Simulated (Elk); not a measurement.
# Electronic structure of magnetic BaCo2As2

Aim: the bands and densities of states of BaCo2As2 in the lowest state of several starts.

Main program and level: Elk 11.2.3 (patched build); PBE; all-electron APW+lo, Dirac cores, scalar-relativistic bands.

## 1. Starting point

It takes space group I4/mmm (No. 139, tetragonal). Conventional cell: a = 4.002 Å, b = 4.002 Å, c = 12.391 Å, α = 90.00°, β = 90.00°, γ = 90.00°. Nearest to Ba lie 8 As at 3.43 Å and 8 Co at 3.69 Å. Nearest to Co lie 4 As at 2.31 Å and 4 Co at 2.83 Å and 4 Ba at 3.69 Å. As has 4 Co at 2.31 Å and 4 Ba at 3.43 Å nearest. Farther neighbours are not listed.

The cell comes from a database of computed structures and need not be the stable phase.

## 2. The magnetic state

Bands and densities of states are read from a converged potential, so the magnetic state comes first.

This is the lowest of the starts that converged (ferro ++).

The last three numbers of an atom's line are a seed field in its sphere. It points against the wanted moment and shrinks by the factor reducebf each loop.

elk.in reads:

```
tasks
  0

xctype
  20

rgkmax
  7.0

nempty
  8

swidth
  0.001837

reducebf
  0.5

epsengy
  1e-05

maxscl
  100

lmaxi
  3

spinpol
  .true.

sppath
  './'

avec
  -3.78128120764 3.78128120764 11.70799781160
  3.78128120764 -3.78128120764 11.70799781160
  3.78128120764 3.78128120764 -11.70799781160

atoms
  3
  'Ba.in'
  1
  0.0000000000 0.0000000000 0.0000000000   0.000000 0.000000 0.000000
  'Co.in'
  2
  0.7500000000 0.2500000000 0.5000000000   0.000000 0.000000 -0.100000
  0.2500000000 0.7500000000 0.5000000000   0.000000 0.000000 -0.100000
  'As.in'
  2
  0.6570818800 0.6570818800 0.0000000000   0.000000 0.000000 0.000000
  0.3429181200 0.3429181200 0.0000000000   0.000000 0.000000 0.000000

ngridk
  16 16 16
```

On the command line:

```console
$ OMP_NUM_THREADS=8 elk
```

Numbers of over 12 decimals in the logs are rounded to 6 here.

What it wrote:

```text
Warning(init1): few empty states an atom for a second variation :    8.000000000
 they are its basis, with spin, DFT+U, afieldc (12 by default), in Hartree-Fock and RDMFT; 30 and more for pressures
Warning(gndstate): core states of species 2 leak from the muffin-tin :   0.1673149350E-02
Warning(gndstate): core states of species 3 leak from the muffin-tin :   0.6330184764E-03

--- INFO.OUT ---
┌─────────────────────────┐
│ Elk code version 11.2.3 │
└─────────────────────────┘

All units are atomic (Hartree, Bohr, etc.)

┌─────────────────────────────────────────────────┐
│ Ground-state run starting from atomic densities │
└─────────────────────────────────────────────────┘

Lattice vectors :
  -3.781281208       3.781281208       11.70799781
   3.781281208      -3.781281208       11.70799781
   3.781281208       3.781281208      -11.70799781

Species : 1 (Ba)
 parameters loaded from : Ba.in
 name : barium
 nuclear charge    :   -56.00000000
 electronic charge :    56.00000000
 atomic mass :    250331.8071
 muffin-tin radius :    2.800000000
 number of radial points in muffin-tin :   1393
 inner part over the whole radius :   0.9950032293E-02
 number on inner part of muffin-tin    :    996
 approximate nuclear radius :   0.9171481901E-04
 number of mesh points to nuclear radius :    504
 atomic positions (lattice), magnetic fields (Cartesian) :
  1 :   0.00000000  0.00000000  0.00000000    0.00000000  0.00000000  0.00000000

Species : 2 (Co)
 parameters loaded from : Co.in
 name : cobalt
 nuclear charge    :   -27.00000000
 electronic charge :    27.00000000
 atomic mass :    107428.6517
 muffin-tin radius :    2.156287689
 number of radial points in muffin-tin :    993
 inner part over the whole radius :   0.9999594156E-02
 number on inner part of muffin-tin    :    699
 approximate nuclear radius :   0.7243775530E-04
 number of mesh points to nuclear radius :    335
 atomic positions (lattice), magnetic fields (Cartesian) :
  1 :  -0.25000000  0.25000000  0.50000000    0.00000000  0.00000000 -0.10000000
  2 :   0.25000000 -0.25000000  0.50000000    0.00000000  0.00000000 -0.10000000

Species : 3 (As)
 parameters loaded from : As.in
 name : arsenic
 nuclear charge    :   -33.00000000
 electronic charge :    33.00000000
 atomic mass :    136573.7220
 muffin-tin radius :    2.156287689
 number of radial points in muffin-tin :    993
 inner part over the whole radius :   0.9860856426E-02
 number on inner part of muffin-tin    :    700
 approximate nuclear radius :   0.7712558785E-04
 number of mesh points to nuclear radius :    344
 atomic positions (lattice), magnetic fields (Cartesian) :
  1 :  -0.34291812 -0.34291812  0.00000000    0.00000000  0.00000000  0.00000000
  2 :   0.34291812  0.34291812  0.00000000    0.00000000  0.00000000  0.00000000

Total number of atoms per unit cell :    5
Total muffin-tin volume :    259.9366291
 ratio of muffin-tin to unit cell volume :   0.3881922905

Spin treatment :
 spin-polarised
 global magnetic field (Cartesian) :    0.000000000       0.000000000       0.000000000
 collinear magnetisation in z-direction

Number of Bravais lattice symmetries :   16
Number of crystal symmetries         :   16
Crystal has inversion symmetry
Real symmetric eigensolver will be used

k-point grid :     16    16    16
k-point offset :    0.000000000       0.000000000       0.000000000
k-point set is reduced with full crystal symmetry group
Total number of k-points :      349

Muffin-tin radius times maximum |G+k| :    7.000000000
 using average radius
Maximum |G+k| for APW functions       :    3.063416908
Maximum (1/2)|G+k|²                   :    4.692261575
Maximum |G| for potential and density :    12.00000000
Constant for pseudocharge density :    8
 order of it for each species :   15  15  15
 order of it for pair densities of each species (exact exchange by exxq0 0: 15) :   15   8   8
Radial integration step length :    1

G-vector grid sizes :     50    50    50
Number of G-vectors :    19545

Maximum angular momentum used for
 APW functions            :    8
 outer part of muffin-tin :    6
 inner part of muffin-tin :    3

Number of empty states         :     40
Total number of valence states :    162
Total number of core states    :     96

Third-order local-orbitals added for an l without core states : T
Total number of local-orbitals :    102

Exchange-correlation functional :     20     0     0
 Perdew-Burke-Ernzerhof, Phys. Rev. Lett. 77, 3865 (1996)
 gradient requirement :    1
 generalised gradient approximation (GGA)

Smearing type :    3
 Fermi-Dirac
Smearing width :   0.1837000000E-02
Effective electronic temperature (K) :    580.0787206

Mixing type :    3
 Broyden mixing, J. Phys. A: Math. Gen. 17, L317 (1984)

Kohn-Sham potential initialised from atomic data

┌──────────────────────────────┐
│ Self-consistent loop started │
└──────────────────────────────┘

┌─────────────────┐
│ Loop number : 1 │
└─────────────────┘

Energies :
 Fermi                       :     0.153601
 sum of occupied eigenvalues :     -9238.8825764941
 electron kinetic            :      16146.351348586
 core electron kinetic       :      15242.364149469
 Coulomb                     :     -31109.725179745
 Coulomb potential           :     -24715.940920091
 nuclear-nuclear             :     -1761.5701208580
 electron-nuclear            :     -34019.864528476
 Hartree                     :      4671.7094695883
 Madelung                    :     -18751.754719700
 xc potential                :     -669.16066271240
 xc effective B-field        :    -0.59100442742299E-01
 external B-field            :      0.000000
 exchange                    :     -477.70248727644
 correlation                 :     -8.878030
 electron entropic           :    -0.71031223323978E-03
 total energy                :     -15449.955059227
 (external B-field energy excluded from total)

Density of states at Fermi energy :    63.79346623
 (states/Hartree/unit cell)

Estimated indirect band gap :   0.1399030206E-03
 from k-point 5 to k-point 316
Estimated direct band gap   :   0.8275593734E-03
 at k-point 181

Charges :
 core                        :    96.00000000
 valence                     :    80.00000000
 interstitial                :    8.445220315
 muffin-tins (core leakage)
  species : 1 (Ba)
   atom 1                    :    53.49988919     (  0.5136229483E-05)
  species : 2 (Co)
   atom 1                    :    26.26066559     (  0.1662971666E-02)
   atom 2                    :    26.26066559     (  0.1662971666E-02)
  species : 3 (As)
   atom 1                    :    30.76677966     (  0.6520058003E-03)
   atom 2                    :    30.76677966     (  0.6520058003E-03)
 total in muffin-tins        :    167.5547797
 total calculated charge     :    175.9949372
 total charge                :    176.0000000
 error                       :   0.5062832323E-02

Moments :
 interstitial                :  -0.9735707716E-01
 muffin-tins
  species : 1 (Ba)
   atom 1                    :  -0.1847451362E-02
  species : 2 (Co)
   atom 1                    :    1.158927550
   atom 2                    :    1.158927550
  species : 3 (As)
   atom 1                    :  -0.4008755118E-01
   atom 2                    :  -0.4008755118E-01
 total in muffin-tins        :    2.235832546
 total moment                :    2.138475469

[... earlier loops left out ...]

┌──────────────────┐
│ Loop number : 22 │
└──────────────────┘

Energies :
 Fermi                       :     0.304006
 sum of occupied eigenvalues :     -9217.8206848415
 electron kinetic            :      16140.504625574
 core electron kinetic       :      15241.833269679
 Coulomb                     :     -31103.399385054
 Coulomb potential           :     -24725.731387137
 nuclear-nuclear             :     -1761.5701208580
 electron-nuclear            :     -33997.005215327
 Hartree                     :      4655.1759511313
 Madelung                    :     -18740.533691486
 xc potential                :     -632.57753288852
 xc effective B-field        :    -0.16390414626918E-01
 external B-field            :      0.000000
 exchange                    :     -476.81291541457
 correlation                 :     -8.874008
 electron entropic           :    -0.98734009966303E-03
 total energy                :     -15448.582670091
 (external B-field energy excluded from total)

Density of states at Fermi energy :    88.23514023
 (states/Hartree/unit cell)

Estimated indirect band gap :   0.6215604082E-04
 from k-point 150 to k-point 231
Estimated direct band gap   :   0.8645686731E-03
 at k-point 279

Charges :
 core                        :    96.00000000
 valence                     :    80.00000000
 interstitial                :    8.999224353
 muffin-tins (core leakage)
  species : 1 (Ba)
   atom 1                    :    53.71765213     (  0.5052750979E-05)
  species : 2 (Co)
   atom 1                    :    25.72936555     (  0.1673149350E-02)
   atom 2                    :    25.72936555     (  0.1673149350E-02)
  species : 3 (As)
   atom 1                    :    30.91219621     (  0.6330184764E-03)
   atom 2                    :    30.91219621     (  0.6330184764E-03)
 total in muffin-tins        :    167.0007756
 total calculated charge     :    175.9949990
 total charge                :    176.0000000
 error                       :   0.5001010148E-02

Moments :
 interstitial                :   0.1926154501E-01
 muffin-tins
  species : 1 (Ba)
   atom 1                    :   0.1063755959E-01
  species : 2 (Co)
   atom 1                    :   0.5284786940
   atom 2                    :   0.5284786940
  species : 3 (As)
   atom 1                    :  -0.9506734647E-03
   atom 2                    :  -0.9506734647E-03
 total in muffin-tins        :    1.065693601
 total moment                :    1.084955146

┌──────────────────────────────┐
│ Self-consistent loop stopped │
└──────────────────────────────┘

Warning : core states of species 2 leak from the muffin-tin :   0.1673149350E-02

Warning : core states of species 3 leak from the muffin-tin :   0.6330184764E-03

Wrote STATE.OUT
```

Run time: 28 min. Hardware: 8 threads of Arm Neoverse V1, shared host; peak memory 1.4 GiB; 3.6 h of CPU time.

Spin moment in the muffin-tin sphere by atom:

```tsv
atom	spin moment in the muffin-tin sphere (μB)
Ba1	0.011
Co2	0.528
Co3	0.528
As4	-0.001
As5	-0.001
```

Numbers from this step:

```yaml
density_of_states_at_the_fermi_level: 3.243 states/eV/cell
moment_between_the_spheres: 0.01926 μB
magnetization: 1.085 μB
final_state: ferromagnetic
```

## 3. Bands and density of states

The potential is kept. Point names follow a standard table for this cell's lattice and can differ from other conventions. The density of states is interpolated from the levels on the mesh (so its value at the Fermi level can differ from the smeared one of the ground-state run), and the bands are solved anew along a path of special points.

Edit elk.in of step 2 so:

```diff
@@ -1,3 +1,7 @@
 tasks
-  0
+  10
+  20
+  15
+  33
+  73
 
@@ -45,4 +49,4 @@
   2
-  0.7500000000 0.2500000000 0.5000000000   0.000000 0.000000 -0.100000
-  0.2500000000 0.7500000000 0.5000000000   0.000000 0.000000 -0.100000
+  0.7500000000 0.2500000000 0.5000000000   0.000000 0.000000 -0.000100
+  0.2500000000 0.7500000000 0.5000000000   0.000000 0.000000 -0.000100
   'As.in'
@@ -54 +58,22 @@
   16 16 16
+
+wplot
+  300 60 1
+  -0.35000 0.25000
+
+plot1d
+  7 84
+  0.00000000 0.00000000 0.00000000
+  0.00000000 0.00000000 0.50000000
+  0.25000000 0.25000000 0.25000000
+  0.00000000 0.50000000 0.00000000
+  0.00000000 0.00000000 0.00000000
+  0.50000000 0.50000000 -0.50000000
+  0.27607670 0.72392330 -0.27607670
+
+plot3d
+  0 0 0
+  1 0 0
+  0 1 0
+  0 0 1
+  35 35 35
```

On the command line:

```console
$ OMP_NUM_THREADS=8 elk
```

What it wrote:

```text
┌─────────────────────────────────┐
│ Elk code version 11.2.3 started │
└─────────────────────────────────┘

Info(readinput): the functional depends on the density's gradient
 muffin-tin radial points multiplied by    2.00000
 (not where nrmtscf is given)

┌───────────────────┐
│ Current task : 10 │
└───────────────────┘
Info(checkmt): changed muffin-tin radius of species 2 (Co) from   2.4000 to   2.1563
Info(checkmt): changed muffin-tin radius of species 3 (As) from   2.4000 to   2.1563

Info(writedos):
 Total density of states written to TDOS.OUT

 Partial density of states written to PDOS_Sss_Aaaaa.OUT
 for all species and atoms

 Spin-quantisation axis :    0.000000000       0.000000000       1.000000000

 Eigenvalues of a random matrix symmetrised with the site
 symmetries in the Yₗₘ basis written to ELMIREP.OUT for all
 species and atoms. Degenerate eigenvalues correspond to
 irreducible representations of each site symmetry group

 Interstitial density of states written to IDOS.OUT

 Fermi energy is at zero in plots

 DOS units are states/Hartree/unit cell

┌───────────────────┐
│ Current task : 20 │
└───────────────────┘

Info(bandstr):
 Band structure plot written to BAND.OUT

 Fermi energy is at zero in plot

 Vertex location lines written to BANDLINES.OUT

┌───────────────────┐
│ Current task : 15 │
└───────────────────┘

Warning(init1): few empty states an atom for a second variation :    8.000000000
 they are its basis, with spin, DFT+U, afieldc (12 by default), in Hartree-Fock and RDMFT; 30 and more for pressures

Info(writelsj):
 muffin-tin L, S and J expectation values written to LSJ.OUT

┌───────────────────┐
│ Current task : 33 │
└───────────────────┘

Info(rhoplot): 3D density plot written to RHO3D.OUT

┌───────────────────┐
│ Current task : 73 │
└───────────────────┘

Info(vecplot):
 3D magnetisation density written to MAG3D.OUT

┌──────────────────┐
│ Elk code stopped │
└──────────────────┘
```

Run time: 11 min. Hardware: 8 threads; peak memory 1.9 GiB; 70 min of CPU time.

Electronic bands along the path, in eV, zero at the Fermi level; # counts the bands kept:

```tsv
point	up #13	up #14	up #15	up #16	down #12	down #13	down #14	down #15
Γ	-0.83	0.28	2.17	2.17	-0.53	0.19	0.33	2.37
0.48 of the way	-0.47	0.22	0.52	1.65	-0.90	0.34	0.40	0.85
X	-1.19	-0.86	-0.47	-0.43	-0.83	-0.80	-0.67	0.33
halfway	-1.21	-0.95	-0.45	-0.43	-0.82	-0.82	-0.75	0.34
P	-1.16	-1.16	-0.43	-0.43	-0.94	-0.82	-0.81	0.37
0.53 of the way	-0.36	-0.23	0.10	0.40	-0.91	-0.12	0.19	0.68
N	0.40	0.56	0.75	1.21	-0.96	0.61	0.89	0.97
halfway	-0.08	0.01	1.46	1.77	-0.74	0.19	0.56	1.68
Γ	-0.83	0.28	2.17	2.17	-0.53	0.19	0.33	2.37
0.55 of the way	-0.77	0.54	0.95	2.04	-0.45	0.20	0.69	1.07
M	-0.56	-0.36	0.72	1.93	-0.39	-0.01	0.17	0.93
halfway	-0.07	0.13	1.27	1.32	-0.19	0.27	0.55	1.46
S	0.23	0.49	1.33	1.41	-0.69	0.44	0.86	1.55
```

The density of states has structure finer than the step of the table below, so its rows give means over 0.5 eV, whole bins alone (the curve runs from -9.52 to 6.75 eV). Peaks (eV: height): up -3.65: 6.88, -1.58: 6.73, -1.31: 6.79, -0.38: 2.97; down -3.43: 7.73, -1.25: 7.12, -0.93: 6.58, 0.44: 4.13; Ba1 p up -4.79: 0.043, -3.48: 0.0949, 4.84: 0.0257, 6.26: 0.0291; Ba1 p down -4.73: 0.0471, -3.32: 0.101, 0.44: 0.0193, 6.31: 0.0287; Co2 d up -3.65: 1.22, -1.58: 2.79, -1.31: 2.83, -0.38: 1.10.

Table of density of states by energy, zero at the Fermi level; means over each step; 7 of 8 lines; values in states/eV/cell:

```tsv
energy (eV)	up	down	Ba1 p up	Ba1 p down	Co2 d up	Co2 d down	As4 p up
-6.5	0	0	0	0	0	0	0
-6.0	0.0908	0.0196	4.8e-4	5.9e-5	0.00609	9.6e-4	0.0102
-5.5	1.02	0.790	0.0100	0.00789	0.0728	0.0436	0.116
-5.0	1.77	1.68	0.0242	0.0216	0.130	0.0931	0.204
-4.5	0.873	1.18	0.0124	0.0195	0.0767	0.0822	0.102
-4.0	1.25	0.722	0.0146	0.0102	0.201	0.0817	0.141
-3.5	5.70	4.88	0.0677	0.0607	0.996	0.737	0.675
-3.0	1.79	2.50	0.00760	0.0219	0.484	0.450	0.134
-2.5	1.53	0.462	0.00560	0.00129	0.584	0.134	0.0169
-2.0	2.04	1.81	0.00911	0.00550	0.813	0.691	0.0129
-1.5	5.92	3.20	0.00958	0.0120	2.46	1.27	0.0471
-1.0	2.06	5.64	0.00419	0.00867	0.776	2.29	0.0418
-0.5	1.92	1.56	0.00824	0.00526	0.668	0.551	0.0581
0.0	2.17	1.27	0.0148	0.00813	0.576	0.342	0.0917
0.5	1.69	3.09	0.0113	0.0142	0.354	0.976	0.0975
1.0	1.17	1.73	0.00646	0.00999	0.214	0.419	0.0898
1.5	0.799	1.03	0.00338	0.00437	0.131	0.196	0.0701
2.0	0.878	0.907	0.00399	0.00336	0.122	0.152	0.0717
2.5	0.782	0.896	0.00562	0.00541	0.0667	0.101	0.0374
3.0	1.11	0.999	0.00879	0.00762	0.0711	0.0743	0.0224
3.5	1.66	1.54	0.0111	0.0102	0.0737	0.0842	0.0285
4.0	2.39	2.40	0.0219	0.0201	0.0930	0.110	0.0525
4.5	2.03	2.05	0.0187	0.0178	0.0707	0.0828	0.0732
5.0	2.27	2.40	0.0194	0.0202	0.0707	0.0843	0.113
5.5	1.12	1.19	0.0164	0.0161	0.0354	0.0421	0.0572
6.0	1.04	1.02	0.0255	0.0250	0.0377	0.0411	0.0407
```

## 4. What came out

```
state          : ferromagnetic
largest moment : 0.528 μB
```

Right at the Fermi level (the table gives means over its steps) the density of states is 2.0 states/eV a cell for spin up and 1.1 for spin down. Within the window shown, the centres of the Co2 d states of the two spins lie 0.50 eV apart, a rough measure of the splitting of the spins. The state is the lowest of the starts that converged. These are Kohn–Sham levels without spin–orbit coupling.

[Logs and program files are shortened in this print: banners, set-up blocks, solver, clock and traceback lines can be left out without a mark of their own.]

[Logs are printed without paths, hosts, clocks, repeated set-up lines and the standing remarks that a program may print on its own settings, such as how far it seeks lower states.]

[Hosts, paths, dates, database ids (printed as entryN), source tags and the programs' standing remarks are cut or masked in the printed files.]

[Where a cell is said to come from a database of computed structures, the database is the Materials Project.]
